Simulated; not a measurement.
# The substitutional impurity Sn_Sr in SrO (Fm-3m) at charge 0

Wanted: the geometry of Sn_Sr at charge 0 in SrO (Fm-3m), and the states that it brings. We take a cell of 54 host atoms with 1 Sr taken out and 1 Sn put in.

Method: plane-wave PAW DFT, r2SCAN; relaxation and single points of a defect supercell.

## 1. Set-up

The cell holds 54 atoms: 26 Sr, 27 O and 1 Sn. Cell: a = 10.947 Å, b = 10.947 Å, c = 10.947 Å, α = 60.0°, β = 60.0°, γ = 60.0°. It derives from SrO (space group Fm-3m). Nearest the centre at fractional (0.500, 0.500, 0.500): Sn27 at 0.00 Å, O30 at 2.58 Å, O36 at 2.58 Å, O52 at 2.58 Å, O48 at 2.58 Å, O46 at 2.58 Å, O34 at 2.58 Å, Sr11 at 3.65 Å.

As a file:

```xyz
54
Lattice="0.0000 7.7404 7.7404 7.7404 0.0000 7.7404 7.7404 7.7404 0.0000" Properties=species:S:1:pos:R:3 pbc="T T T"
Sr    2.5801    2.5801    2.5801
O     0.0000    0.0000    0.0000
Sr    5.1603    5.1603    2.5801
O     2.5801    2.5801    0.0000
Sr    7.7404    7.7404    2.5801
O     5.1603    5.1603    0.0000
Sr    5.1603    2.5801    5.1603
O     2.5801    0.0000    2.5801
Sr    7.7404    5.1603    5.1603
O     5.1603    2.5801    2.5801
Sr   10.3205    7.7404    5.1603
O     7.7404    5.1603    2.5801
Sr    7.7404    2.5801    7.7404
O     5.1603    0.0000    5.1603
Sr   10.3205    5.1603    7.7404
O     7.7404    2.5801    5.1603
Sr   12.9007    7.7404    7.7404
O    10.3205    5.1603    5.1603
Sr    2.5801    5.1603    5.1603
O     0.0000    2.5801    2.5801
Sr    5.1603    7.7404    5.1603
O     2.5801    5.1603    2.5801
Sr    7.7404   10.3205    5.1603
O     5.1603    7.7404    2.5801
Sr    5.1603    5.1603    7.7404
O     2.5801    2.5801    5.1603
Sn    7.7404    7.7404    7.7404
O     5.1603    5.1603    5.1603
Sr   10.3205   10.3205    7.7404
O     7.7404    7.7404    5.1603
Sr    7.7404    5.1603   10.3205
O     5.1603    2.5801    7.7404
Sr   10.3205    7.7404   10.3205
O     7.7404    5.1603    7.7404
Sr   12.9007   10.3205   10.3205
O    10.3205    7.7404    7.7404
Sr    2.5801    7.7404    7.7404
O     0.0000    5.1603    5.1603
Sr    5.1603   10.3205    7.7404
O     2.5801    7.7404    5.1603
Sr    7.7404   12.9007    7.7404
O     5.1603   10.3205    5.1603
Sr    5.1603    7.7404   10.3205
O     2.5801    5.1603    7.7404
Sr    7.7404   10.3205   10.3205
O     5.1603    7.7404    7.7404
Sr   10.3205   12.9007   10.3205
O     7.7404   10.3205    7.7404
Sr    7.7404    7.7404   12.9007
O     5.1603    5.1603   10.3205
Sr   10.3205   10.3205   12.9007
O     7.7404    7.7404   10.3205
Sr   12.9007   12.9007   12.9007
O    10.3205   10.3205   10.3205
```

The host's dielectric constants go in as inputs: 3.86 for the electrons alone, 21.43 with the ions, computed on the host (DFPT, PBEsol, on the r2SCAN cell), and a cell off the functional's own equilibrium shifts the ionic part.

The cell's shortest repeat is 10.9 Å.

## 2. Relaxing the atoms, r2SCAN

Random displacements of about 0.05 Å break the site symmetry at the start, so that the relaxation can reach a distorted minimum if there is one. Forces are taken at one point at (¼, ¼, ¼).

q0.relax/input.yaml

```yaml
crystal:
  lattice:
    - [0.0, 2.58013597, 2.58013597]
    - [2.58013597, 0.0, 2.58013597]
    - [2.58013597, 2.58013597, 0.0]
  atoms:
    - { symbol: Sr, position: [0.5, 0.5, 0.5] }
    - { symbol: O, position: [0.0, 0.0, 0.0] }
  supercell: [3, 3, 3]
  defects: [{ substitution: { at: 26, symbol: Sn } }]
basis:
  ecutwfc: 500
  xc_grid: 2
hamiltonian:
  xc: r2scan
  pseudopotentials: { kind: paw, paw: { folder: soft_1 } }
kpoints:
  mp_grid: { grid: [1, 1, 1], shift: [0.25, 0.25, 0.25] }
scf:
  occupations: { method: fixed }
  max_iter: 100
output:
  forces: true
  charged_corrections: { epsilon: 3.86, static_epsilon: 21.43 }
relax:
  f_tol: 0.02
  max_steps: 80
  random_displacement: { amplitude: 0.05, seed: 3532 }
checkpoint:
  write: "../q0.relax.run"
  compress: false
  write_wavefunctions: true
  write_every: 100000
```

Command:

```
$ dft run input.yaml --threads 4 --pin off --max-ram 15073MiB --backend cpu --events-out ev --progress --plain --runs-dir out
```

Numbers of over 12 decimals in the logs are rounded to 6 here.

The log of the run:

```text
[... repeated set-up lines and file paths are left out, and long positions are rounded to six places ...]
Engine: dft, aarch64-unknown-linux-gnu
Pseudopotentials: kind: paw
Pseudopotential: Sr, paw, valence charge 10, recommended cutoff 500 eV (meta_gga), soft_1/Sr.paw
Pseudopotential: O, paw, valence charge 6, recommended cutoff 500 eV (meta_gga), soft_1/O.paw
Pseudopotential: Sn, paw, valence charge 14, recommended cutoff 500 eV (meta_gga), soft_1/Sn.paw
Functional definition: r2SCAN
  parameter k0 = 0.174
  parameter k1 = 0.065
  parameter a1 = 4.9479
  exchange = r2scan_x(k0 = k0, k1 = k1, a1 = a1)
  correlation = r2scan_c
Crystal: 54 atoms, lattice volume = 927.516 Å³
Basis set: ecut = 500 eV, 23505 PW (Γ), exchange–correlation on 160×160×160 points (8 copies of the dense FFT grid, shifted against one another)
Bands: 272, of which v1, the nominal top of the filled ones, is band 218 counted from 1 (217 counted from 0)
Symmetry: 1 space group operations
k-points: 1
Non-local potential: Sr, projectors of the file, l = 0: 3, l = 1: 2, l = 2: 2
Non-local potential: O, projectors of the file, l = 0: 2, l = 1: 2, l = 2: 1
Non-local potential: Sn, projectors of the file, l = 0: 2, l = 1: 2, l = 2: 2, l = 3: 1
PAW form: soft (Blöchl's): semilocal exchange-correlation on the pseudo side does not see the compensation charge
PAW frozen core: Sr, regenerated for the run's functional (the file was generated under x = pbe(κ = 0.804, μ = 0.219515), c = pbe(β = 0.066725))
PAW frozen core: O, regenerated for the run's functional (the file was generated under x = pbe(κ = 0.804, μ = 0.219515), c = pbe(β = 0.066725))
PAW frozen core: Sn, regenerated for the run's functional (the file was generated under x = pbe(κ = 0.804, μ = 0.219515), c = pbe(β = 0.066725))
PAW one-centre angular grid: Sr, 302 points (default); XC on 160 Gauss nodes
PAW one-centre angular grid: O, 302 points (default); XC on 160 Gauss nodes
PAW one-centre angular grid: Sn, 590 points (default); XC on 160 Gauss nodes
Initial density: superposition of atomic densities (chi_scale 0.1, normalization cell, long waves kept (reshape's long-wave potential 0.20 eV rms))
Initial wavefunctions: pseudopotential atomic-orbital guess
Functional: x = r2scan, c = r2scan; τ floored in thin density (d = 2e-4 eV/Å³)
SCF iter   1: F=—  HF=-113913.056987 eV  |F-HF|=—  |Δ(HF+E_count)|=         —  Δρ=7.42e-2  dr2=5.10e1  dr2_τ=1.93e0  ethr=3.10e-3  ⟨swp⟩=7.0  Hψ=1257  notcnv=0  defer=54
preconditioner: auto → Resta (q_TF=auto, 2.406 Å⁻¹)  ε∞=3.2  [insulator: Δε(μ)=0.530 eV  Ē_g=16.130 eV  n_scr=228 (ndim 8)  ℏωp=23.9 eV  f_vac=0.000  ε∞_Penn≈3.2]
SCF iter   2: F=—  HF=-113909.657808 eV  |F-HF|=—  |Δ(HF+E_count)|=    3.40e0  Δρ=3.12e-2  dr2=1.21e1  dr2_τ=1.43e0  ethr=3.10e-3  ⟨swp⟩=8.0  Hψ=546  notcnv=0  defer=52
SCF iter   3: F=—  HF=-113909.019860 eV  |F-HF|=—  |Δ(HF+E_count)|=   6.38e-1  Δρ=1.57e-2  dr2=2.65e0  dr2_τ=1.60e-1  ethr=2.76e-3  ⟨swp⟩=2.0  Hψ=372  notcnv=0  defer=52
SCF iter   4: F=—  HF=-113909.678912 eV  |F-HF|=—  |Δ(HF+E_count)|=   6.59e-1  Δρ=6.26e-3  dr2=4.05e-1  dr2_τ=2.40e-2  ethr=6.08e-4  ⟨swp⟩=4.0  Hψ=397  notcnv=0  defer=51
SCF iter   5: F=—  HF=-113909.719154 eV  |F-HF|=—  |Δ(HF+E_count)|=   4.02e-2  Δρ=2.95e-3  dr2=7.81e-2  dr2_τ=8.17e-3  ethr=9.30e-5  ⟨swp⟩=6.0  Hψ=788  notcnv=0  defer=51
SCF iter   6: F=—  HF=-113909.708458 eV  |F-HF|=—  |Δ(HF+E_count)|=   1.07e-2  Δρ=5.51e-4  dr2=2.29e-3  dr2_τ=2.23e-4  ethr=1.79e-5  ⟨swp⟩=4.0  Hψ=418  notcnv=0  defer=51
SCF iter   7: F=—  HF=-113909.711598 eV  |F-HF|=—  |Δ(HF+E_count)|=   3.14e-3  Δρ=2.63e-4  dr2=5.13e-4  dr2_τ=6.03e-5  ethr=5.26e-7  ⟨swp⟩=3.0  Hψ=488  notcnv=0  defer=51
SCF iter   8: F=—  HF=-113909.711604 eV  |F-HF|=—  |Δ(HF+E_count)|=   6.08e-6  Δρ=1.20e-4  dr2=1.12e-4  dr2_τ=1.39e-5  ethr=1.18e-7  ⟨swp⟩=3.0  Hψ=413  notcnv=0  defer=51
SCF iter   9: F=-113909.711601 eV  HF=-113909.711599 eV  |F-HF|=1.25e-6  |Δ(HF+E_count)|=   4.67e-6  Δρ=2.18e-5  dr2=3.33e-6  dr2_τ=3.15e-7  ethr=2.29e-9  ⟨swp⟩=5.0  Hψ=1189  notcnv=0
SCF 1 converged in 9 iterations: F = -113909.711601 eV  dr2 = 3.33e-6
  greatest PAW one-centre occupation: 0.993 electrons in one spin orbital (limit 2), on the Sn atom at site 26 (counted from 0), in its partial waves of l = 2
relax step   1: F+E_penalty+E_count = -113909.71160057 eV  Δ(F+E_penalty+E_count) = +0.000e0 eV  max|allowed force component| = 5.930e-1 eV/Å  Δτ_max = 0.0000 Å  (9 SCF iters, dr2 threshold 1.00e-5 eV, accepted)
[... the SCF cycles and remarks between the steps are left out from here to the last step ...]
relax step   2: F+E_penalty+E_count = -113908.53692633 eV  Δ(F+E_penalty+E_count) = +1.175e0 eV  max|allowed force component| = 1.389e0 eV/Å  Δτ_max = 0.1967 Å  (7 SCF iters, dr2 threshold 2.20e-5 eV, rejected (line search))
relax step   3: F+E_penalty+E_count = -113910.16712549 eV  Δ(F+E_penalty+E_count) = -4.555e-1 eV  max|allowed force component| = 1.658e-1 eV/Å  Δτ_max = 0.0984 Å  (10 SCF iters, accepted)
relax step   4: F+E_penalty+E_count = -113910.17672174 eV  Δ(F+E_penalty+E_count) = -9.596e-3 eV  max|allowed force component| = 1.654e-1 eV/Å  Δτ_max = 0.0435 Å  (6 SCF iters, dr2 threshold 1.72e-6 eV, accepted)
relax step   5: F+E_penalty+E_count = -113910.19950784 eV  Δ(F+E_penalty+E_count) = -2.279e-2 eV  max|allowed force component| = 2.214e-1 eV/Å  Δτ_max = 0.0816 Å  (8 SCF iters, dr2 threshold 2.14e-6 eV, accepted)
relax step   6: F+E_penalty+E_count = -113910.20421235 eV  Δ(F+E_penalty+E_count) = -4.705e-3 eV  max|allowed force component| = 8.397e-1 eV/Å  Δτ_max = 0.1225 Å  (7 SCF iters, dr2 threshold 4.88e-5 eV, accepted)
relax step   7: F+E_penalty+E_count = -113910.29334162 eV  Δ(F+E_penalty+E_count) = -8.913e-2 eV  max|allowed force component| = 1.354e-1 eV/Å  Δτ_max = 0.1627 Å  (6 SCF iters, dr2 threshold 1.00e-4 eV, accepted)
relax step   8: F+E_penalty+E_count = -113910.30458317 eV  Δ(F+E_penalty+E_count) = -1.124e-2 eV  max|allowed force component| = 2.835e-2 eV/Å  Δτ_max = 0.0340 Å  (6 SCF iters, dr2 threshold 1.15e-6 eV, accepted)
SCF iter   1: F=—  HF=-113910.303251 eV  |F-HF|=—  |Δ(HF+E_count)|=         —  Δρ=3.10e-4  dr2=5.16e-4  dr2_τ=8.07e-3  ethr=9.59e-7  ⟨swp⟩=5.0  Hψ=651  notcnv=0  defer=51
SCF iter   2: F=—  HF=-113910.303152 eV  |F-HF|=—  |Δ(HF+E_count)|=   9.87e-5  Δρ=1.37e-4  dr2=8.95e-5  dr2_τ=1.26e-5  ethr=1.18e-7  ⟨swp⟩=2.0  Hψ=483  notcnv=0  defer=51
SCF iter   3: F=—  HF=-113910.304895 eV  |F-HF|=—  |Δ(HF+E_count)|=   1.74e-3  Δρ=5.37e-5  dr2=2.06e-5  dr2_τ=2.66e-6  ethr=2.05e-8  ⟨swp⟩=2.0  Hψ=417  notcnv=0  defer=51
SCF iter   4: F=—  HF=-113910.304898 eV  |F-HF|=—  |Δ(HF+E_count)|=   2.82e-6  Δρ=2.15e-5  dr2=3.51e-6  dr2_τ=4.50e-7  ethr=4.72e-9  ⟨swp⟩=2.0  Hψ=413  notcnv=0  defer=51
SCF iter   5: F=—  HF=-113910.304899 eV  |F-HF|=—  |Δ(HF+E_count)|=   8.65e-7  Δρ=5.11e-6  dr2=1.64e-7  dr2_τ=2.31e-8  ethr=8.05e-10  ⟨swp⟩=2.0  Hψ=412  notcnv=0  defer=51
SCF iter   6: F=-113910.304899 eV  HF=-113910.304899 eV  |F-HF|=2.60e-8  |Δ(HF+E_count)|=   1.21e-7  Δρ=2.73e-6  dr2=4.99e-8  dr2_τ=6.57e-9  ethr=2.29e-11  ⟨swp⟩=5.0  Hψ=1012  notcnv=0
SCF 9 converged in 6 iterations: F = -113910.304899 eV  dr2 = 4.99e-8
relax step   9: F+E_penalty+E_count = -113910.30489910 eV  Δ(F+E_penalty+E_count) = -3.159e-4 eV  max|allowed force component| = 8.450e-3 eV/Å  Δτ_max = 0.0064 Å  (6 SCF iters, accepted)
NSCF: frozen V_eff on 1 k-points
the band table was solved once a step of the walk had ended and its energy, with any forces and stress, was formed, with the checks that follow a solve (1434 applications of the Hamiltonian). They found nothing against the state; [...]
iter 1 solved again at ethr=1.15e-11 eV; its pass at ethr=3.10e-3 eV (dr2=5.00e-8 eV) is discarded
SCF iter   1: F=—  HF=-113910.304899 eV  |F-HF|=—  |Δ(HF+E_count)|=         —  Δρ=2.73e-6  dr2=4.99e-8  dr2_τ=6.57e-9  ethr=1.15e-11  ⟨swp⟩=1.0  Hψ=755  notcnv=0
SCF iter   2: F=-113910.304899 eV  HF=-113910.304899 eV  |F-HF|=1.46e-11  |Δ(HF+E_count)|=   1.41e-9  Δρ=1.12e-6  dr2=7.50e-9  dr2_τ=2.14e-9  ethr=1.14e-11  ⟨swp⟩=4.0  Hψ=767  notcnv=0
SCF 10 converged in 2 iterations: F = -113910.304899 eV  dr2 = 7.50e-9
NSCF: frozen V_eff on 1 k-points
the band table was solved once a step of the walk had ended and its energy, with any forces and stress, was formed, with the checks that follow a solve (965 applications of the Hamiltonian). They found nothing against the state; [...]
SCF converged after 2 iterations
Free energy (F): -113910.304899 eV
Harris-Foulkes:  -113910.304899 eV  (|F-HF|=1.46e-11)
Internal energy: -113910.304899 eV  (E = F + TS)
E sigma→0 (E₀):  -113910.304899 eV
Fermi energy:    8.853564 eV
--- Per-component energies (eV) ---
  E_band       = -1947.513950
  E_kinetic    = 10881.338382
  E_local      = -24546.777532  (includes V_loc(G=0)·N_el)
  E_nonlocal   = 7587.871134
  E_hartree    = 6865.473464
  E_xc         = -6377.160624
  E_vxc        = -7359.653105  (∫ρ·V_xc dr)
  E_paw        = -79341.205893  (= ΣΔE_a)
  E_vpaw       = -2664.754439  (= ΣTr[D̂ρ^β])
  E_aug_tail   = 0.007372  (compensation charges beyond the density's cutoff)
  E_vtau       = 423.507372  (kinetic-family band-sum trace: ∫τ·v_τ [+ j·A + Jᵃ·Aᵃ] dr)
  E_ewald      = -28975.927172
  E_core_change = -3.924030  (= ΣΔE_core)
  E_smearing   = -0.000000  (= −TS)
  E_closure    = 0.000000  (closes the sum)
  Σ components = -113910.304899   (vs F -113910.304899, Δ=0.00e0)
--- Forces (eV/Å), atoms counted from 1 ---
  atom   1  Sr    -0.00059073     0.00033603     0.00120548
  atom   2  O     -0.00172786    -0.00252333     0.00199717
  [... 6 atoms left out ...]
  atom   9  Sr    -0.00016810    -0.00067008    -0.00209615
  [... 1 atom left out ...]
  atom  11  Sr     0.00420700    -0.00098806    -0.00307563
  [... 3 atoms left out ...]
  atom  15  Sr     0.00218865     0.00092858     0.00105290
  [... 11 atoms left out ...]
  atom  27  Sn     0.00361189     0.00275434    -0.00055596
  [... 2 atoms left out ...]
  atom  30  O      0.00055402     0.00039871     0.00652775
  [... 3 atoms left out ...]
  atom  34  O      0.00359046     0.00681595    -0.00445816
  [... 1 atom left out ...]
  atom  36  O     -0.00834165     0.00069490    -0.00144563
  [... 9 atoms left out ...]
  atom  46  O      0.00657632     0.00468935    -0.00291673
  [... 1 atom left out ...]
  atom  48  O      0.00103495    -0.00682060    -0.00093582
  [... 3 atoms left out ...]
  atom  52  O      0.00252153     0.00265103    -0.00657014
  [... 2 atoms left out ...]
  max |Σ_I F_I| component: 5.01e-3 eV/Å
--- Band table (eV) ---
  k-point 0: bands = ["-25.9195", "-25.8799", "-25.8764", "-25.8264", [... 264 left out ...] "15.5391", "15.6028", "15.6264", "15.7322"]
--- Relaxed structure (9 steps of the walk, 8 accepted, 0 SCFs on fresh bases) ---
  F+E_penalty+E_count = -113910.30489910 eV   max|allowed force component| = 8.450e-3 eV/Å
  atoms:
    - { symbol: Sr, position: [0.164595, 0.165367, 0.168617] }
    - { symbol: O, position: [0.003610, 0.004389, -0.013464] }
    [... 6 atoms left out ...]
    - { symbol: Sr, position: [0.166246, 0.505143, 0.496597] }
    [... 1 atom left out ...]
    - { symbol: Sr, position: [0.159969, 0.498697, 0.841519] }
    [... 3 atoms left out ...]
    - { symbol: Sr, position: [0.166225, 0.830979, 0.496632] }
    [... 11 atoms left out ...]
    - { symbol: Sn, position: [0.487347, 0.488116, 0.535014] }
    [... 2 atoms left out ...]
    - { symbol: O, position: [0.341944, 0.342708, 0.665575] }
    [... 3 atoms left out ...]
    - { symbol: O, position: [0.314930, 0.681849, 0.320779] }
    [... 1 atom left out ...]
    - { symbol: O, position: [0.341674, 0.648871, 0.665342] }
    [... 9 atoms left out ...]
    - { symbol: O, position: [0.681038, 0.315691, 0.320802] }
    [... 1 atom left out ...]
    - { symbol: O, position: [0.648084, 0.342451, 0.665311] }
    [... 3 atoms left out ...]
    - { symbol: O, position: [0.680857, 0.681608, 0.320484] }
    [... 2 atoms left out ...]
```

Run time: 3.3 min. Hardware: 4 threads of Arm Neoverse V1, shared host; peak memory 2.3 GiB; 13 min of CPU time.

Step by step:

| step | energy less that of the first step (eV) | largest force component (eV/Å) |
| --- | --- | --- |
| 1 | 0.0000 | 0.5930 |
| 2 | 1.1747 | 1.3894 |
| 3 | -0.4555 | 0.1658 |
| 4 | -0.4651 | 0.1654 |
| 5 | -0.4879 | 0.2214 |
| 6 | -0.4926 | 0.8397 |
| 7 | -0.5817 | 0.1354 |
| 8 | -0.5930 | 0.0283 |
| 9 | -0.5933 | 0.0084 |

Relaxation step 2 was tried and not accepted.

The atoms that moved most (Å, from the sites as typed, ahead of the random displacement, the mean shift of all atoms taken out):

```csv
atom,dx,dy,dz,length
Sn27,0.180,0.180,-0.182,0.312
O52,0.017,0.017,0.234,0.235
O34,0.021,-0.233,-0.017,0.235
O46,-0.233,0.021,-0.017,0.235
O30,0.065,0.065,0.148,0.174
O48,0.061,-0.148,-0.065,0.172
O36,-0.148,0.061,-0.065,0.172
O2,-0.070,-0.070,0.070,0.121
```

The largest force component ends at 0.0085 eV/Å, within the tolerance of 0.02 eV/Å. The energy fell by 0.59 eV, counted from the randomly displaced start.

Neighbours of Sn27 at the end:

```csv
atom,distance (Å)
O30,2.257
O48,2.259
O36,2.259
O46,3.001
O34,3.002
O52,3.004
Sr23,3.473
Sr11,3.473
Sr29,3.474
```

(Part 1 of 2 ends here.)

[Logs are printed without paths, hosts, clocks, repeated set-up lines and the standing remarks that a program may print on its own settings, such as how far it seeks lower states.]

[Hosts, paths, dates, database ids (printed as entryN), source tags and the programs' standing remarks are cut or masked in the printed files.]

[A defect's name tells the site on which it was built; relaxed atoms can leave that site.]

[For some hosts the program warned that the k-mesh of the response run may be too coarse for force constants and the static dielectric constant; such warnings are not shown here.]
